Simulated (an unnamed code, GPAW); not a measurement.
**Energy-loss spectra of ZnBr2 (model structure) at finite momentum**

What would EELS show for ZnBr2 (model structure) at finite q? The cell was made here by substitution or stacking, whether or not such a phase is known. The cell is first relaxed with the unnamed code.

Method: DFT, PBE, plane-wave PAW (GPAW data sets), scalar-relativistic, RPA, finite momentum transfer, in GPAW 26.7.0.

Most raw output is cut from this account.

## 1. The starting structure

The cell holds 3 atoms: 2 Br and 1 Zn. Cell: a = 4.068 Å, b = 4.068 Å, c = 29.665 Å, α = 90.0°, β = 90.0°, γ = 90.0°. All Cl replaced by Br in a single layer of ZnCl2. Vacuum lies along c. The height across the vacuum is the one that the program set for its solve, not the one typed.

## 2. Relaxation

Spectra hang on bond lengths, so the cell is first brought to its minimum.

This step: DFT, PBE, plane-wave PAW, default files, scalar-relativistic, relaxation (unnamed code).

File input.yaml:

```yaml
crystal:
  lattice:
    - [4.06773006, 0.0, 0.0]
    - [0.0, 4.06773006, 0.0]
    - [0.0, 0.0, 18.6675]
  atoms:
    - { symbol: Br, position: [0.5, 0.0, 0.57854864] }
    - { symbol: Br, position: [0.0, 0.5, 0.42145136] }
    - { symbol: Zn, position: [0.0, 0.0, 0.5] }
  periodic: [true, true, false]
kpoints:
  mp_grid: { grid: [6, 6, 1] }
scf:
  occupations: { method: fermi_dirac, width: 0.05 }
hamiltonian:
  xc: pbe
output:
  forces: true
  stress: true
relax:
  f_tol: 0.02
  max_steps: 50
  cell: {}
```

Run with:

```bash
> dft run input.yaml --threads 1 --pin off --max-ram 4096MiB --backend cpu --events-out ev --progress --plain --runs-dir out
```

Wall time 42 s (1 thread of Arm Neoverse V1, shared host); peak memory 0.5 GiB.

With the open boundary the program solves in a cell lengthened to 29.7 Å along the normal; volumes below are of that cell.

The steps of the relaxation:

```
step  energy less that of the first step (eV)  largest force component (eV/Å)  volume (Å³)
   1                                   0.0000                          0.2797       490.85
   2                                  -0.0312                          0.0126       480.83
   3                                  -0.0440                          0.0810       468.06
   4                                  -0.0509                          0.0274       453.66
   5                                  -0.0511                          0.0003       454.00
  6*                                  -0.0495                          0.0003       454.00
```

Relaxation steps marked * repeat the geometry before them on a plane-wave basis chosen anew for their cell, so energy and pressure can jump there.

The run keeps the 8 symmetry operations that it works with, so distortions that break them were not tested.

```
cell as run  before  after  change
      a (Å)   4.068  3.912  -3.8 %
      b (Å)   4.068  3.912  -3.8 %
```

The atoms that moved most (Å, along periodic axes as changes of fractional coordinates times the final cell, across vacuum about the mean position):

```
atom     dx     dy      dz  length
 Br1  0.000  0.000   0.015   0.015
 Br2  0.000  0.000  -0.015   0.015
```

The relaxed structure:

```cif
data_structure
_symmetry_space_group_name_H-M 'P 1'
_symmetry_Int_Tables_number 1
_cell_length_a 3.9121
_cell_length_b 3.9121
_cell_length_c 29.6652
_cell_angle_alpha 90.000
_cell_angle_beta 90.000
_cell_angle_gamma 90.000
_cell_volume 454.00
loop_
_atom_site_label
_atom_site_type_symbol
_atom_site_fract_x
_atom_site_fract_y
_atom_site_fract_z
_atom_site_occupancy
Br1 Br 0.50000 0.00000 0.36457 1
Br2 Br 0.00000 0.50000 0.26470 1
Zn3 Zn 0.00000 0.00000 0.31464 1
```

The relaxation ends with a largest force component of 2.9e-4 eV/Å.

## 3. Ground state

First the ground state: is it a metal or has it a gap?

This step: DFT, PBE, plane-wave PAW (GPAW data sets), scalar-relativistic, ground state (GPAW 26.7.0).

The cell differs from the one that the last finished run ended in (c 29.665 → 18.668 Å).

File gs.py:

```python
from ase import Atoms
from ase.dft.bandgap import bandgap
from gpaw import GPAW, PW, FermiDirac

atoms = Atoms(['Br', 'Br', 'Zn'],
              cell=[[3.912066330800, 0.000000000000, 0.000000000000],
                    [0.000000000000, 3.912066330800, 0.000000000000],
                    [0.000000000000, 0.000000000000, 18.667500000000]],
              scaled_positions=[[0.500000000000, 0.000000000000, 0.579358906300],
                                [1.000000000000, 0.500000000000, 0.420641093700],
                                [0.000000000000, 1.000000000000, 0.500000000000]],
              pbc=[True, True, False])
atoms.calc = GPAW(mode=PW(500), xc='PBE', kpts={'size': (6, 6, 1), 'gamma': True},
                  occupations=FermiDirac(0.05), maxiter=150, txt='gs.txt')
print('energy (eV)', atoms.get_potential_energy())
print('Fermi level (eV)', atoms.calc.get_fermi_level())
print('valence electrons', atoms.calc.get_number_of_electrons())
print('gap (eV)', bandgap(atoms.calc, output=None)[0])
print('direct gap (eV)', bandgap(atoms.calc, direct=True, output=None)[0])
atoms.calc.write('gs.gpw')
```

Run with:

```bash
> OMP_NUM_THREADS=1 python gs.py
```

This step gave:

* energy: -7.122 eV
* Fermi energy: -2.763 eV
* gap on the k-mesh: 3.382 eV
* direct gap on the mesh: 3.434 eV
* electrons: 26

There is a gap, 3.38 eV on this mesh (points off the mesh can give less).

## 4. Bands for the response

At the fixed density, many empty bands are solved on the mesh of the response, since the spectrum sums over them.

This step: DFT, PBE, plane-wave PAW (GPAW data sets), scalar-relativistic, bands at fixed density (GPAW 26.7.0).

File nscf.py:

```python
from ase.dft.bandgap import bandgap
from gpaw import GPAW, FermiDirac

calc = GPAW('gs.gpw').fixed_density(kpts={'size': (14, 14, 1), 'gamma': True}, nbands=62, convergence={'bands': 56},
                                    occupations=FermiDirac(0.001), txt='nscf.txt')
print('gap (eV)', bandgap(calc, output=None)[0])
print('direct gap (eV)', bandgap(calc, direct=True, output=None)[0])
print('top band over the Fermi level (eV)', min(calc.get_eigenvalues(kpt=k)[55] for k in range(len(calc.get_ibz_k_points()))) - calc.get_fermi_level())
calc.write('full.gpw', mode='all')
```

Run with:

```bash
> OMP_NUM_THREADS=1 python nscf.py
```

## 5. Loss at finite momentum

At finite momentum transfer the loss function −Im 1/ε shows plasmons and single-particle transitions.

This step: DFT, PBE, plane-wave PAW (GPAW data sets), scalar-relativistic, RPA, finite momentum transfer (GPAW 26.7.0).

File eels.py:

```python
import numpy as np
from gpaw.response.df import DielectricFunction

df = DielectricFunction('full.gpw', frequencies={'type': 'nonlinear', 'domega0': 0.03, 'omega2': 8},
                        ecut=60,
                        eta=0.15,
                        nbands=56,
                        truncation='2D',
                        txt='df.txt')
for i, q_c in enumerate([[0.0714285714, 0.0000000000, 0.0000000000], [0.2857142857, 0.0000000000, 0.0000000000], [0.5000000000, 0.0000000000, 0.0000000000]]):
    df.get_eels_spectrum(xc='RPA', q_c=np.array(q_c), filename=f'eels_{i}.csv')
```

Run with:

```bash
> OMP_NUM_THREADS=1 python eels.py
```

Read-outs, printed or worked out from the files:

```
centre of weight of the strongest loss peak in the window : 11.38 eV
```

The loss function −Im 1/ε(q,E) has structure finer than the step of the table below, so its rows give means over 0.5 eV, whole bins alone (the curve runs from 0 to 17.2 eV). Peaks (eV: height): q = 0.11 Å⁻¹ 5.82: 0.383, 7.85: 0.531, 10.81: 0.836; q = 0.46 Å⁻¹ 8.03: 0.228, 13.86: 0.408; q = 0.80 Å⁻¹ 7.79: 0.146, 14.87: 0.243.

The momentum lies along (1.00, 0.00, 0.00); shown as far as the bands summed reach, 17 eV; for a sheet the height is as the program scales it. Table of loss function −Im 1/ε(q,E) by energy loss; means over each step:

```
energy loss (eV)  q = 0.11 Å⁻¹  q = 0.46 Å⁻¹  q = 0.80 Å⁻¹
             0.5        9.2e-4        3.1e-4        2.0e-4
             1.0       0.00192        6.4e-4        4.1e-4
             1.5       0.00311       0.00101        6.4e-4
             2.0       0.00470       0.00145        9.1e-4
             2.5       0.00724       0.00201       0.00124
             3.0        0.0134       0.00286       0.00171
             3.5        0.0514       0.00464       0.00252
             4.0        0.0960        0.0134       0.00478
             4.5        0.0993        0.0320        0.0141
             5.0         0.168        0.0499        0.0298
             5.5         0.330        0.0481        0.0388
             6.0         0.289        0.0622        0.0411
             6.5         0.283         0.117        0.0556
             7.0         0.344         0.125        0.0691
             7.5         0.437         0.151         0.118
             8.0         0.491         0.215         0.136
             8.5         0.453         0.184         0.120
             9.0         0.474         0.177         0.120
             9.5         0.456         0.163         0.122
            10.0         0.617         0.212         0.139
            10.5         0.758         0.216         0.138
            11.0         0.791         0.255         0.147
            11.5         0.660         0.282         0.160
            12.0         0.616         0.314         0.169
            12.5         0.644         0.305         0.178
            13.0         0.606         0.342         0.198
            13.5         0.602         0.366         0.210
            14.0         0.516         0.400         0.218
            14.5         0.430         0.387         0.233
            15.0         0.382         0.381         0.235
            15.5         0.334         0.368         0.221
            16.0         0.305         0.347         0.227
            16.5         0.275         0.308         0.217
```

## 6. Summary of results

| Quantity | Value |
| --- | --- |
| centre of weight of the strongest loss peak in the window (loss at finite momentum, q = 0.12 per Å) | 11.4 eV |

**Reading.** At q = 0.11 Å⁻¹ the loss function has distinct maxima near 7.8 eV, 8.7 eV, 10.8 eV and 12.5 eV. Heights and fine structure depend on the k-mesh and the broadening typed. The window ends at 17 eV, and stronger loss can lie above it. Excitons are missing, and the PBE gap shifts the onset of loss. Besides steps told in other documents, this task had 1 run with a known fault of program or setting; those not told in a step above aren't shown.

[Machine, clock and banner lines and Python warnings are left out of the logs.]

[Logs are printed without paths, hosts, clocks, repeated set-up lines and the standing remarks that a program may print on its own settings, such as how far it seeks lower states.]

[Hosts, paths, dates, database ids (printed as entryN), source tags and the programs' standing remarks are cut or masked in the printed files.]
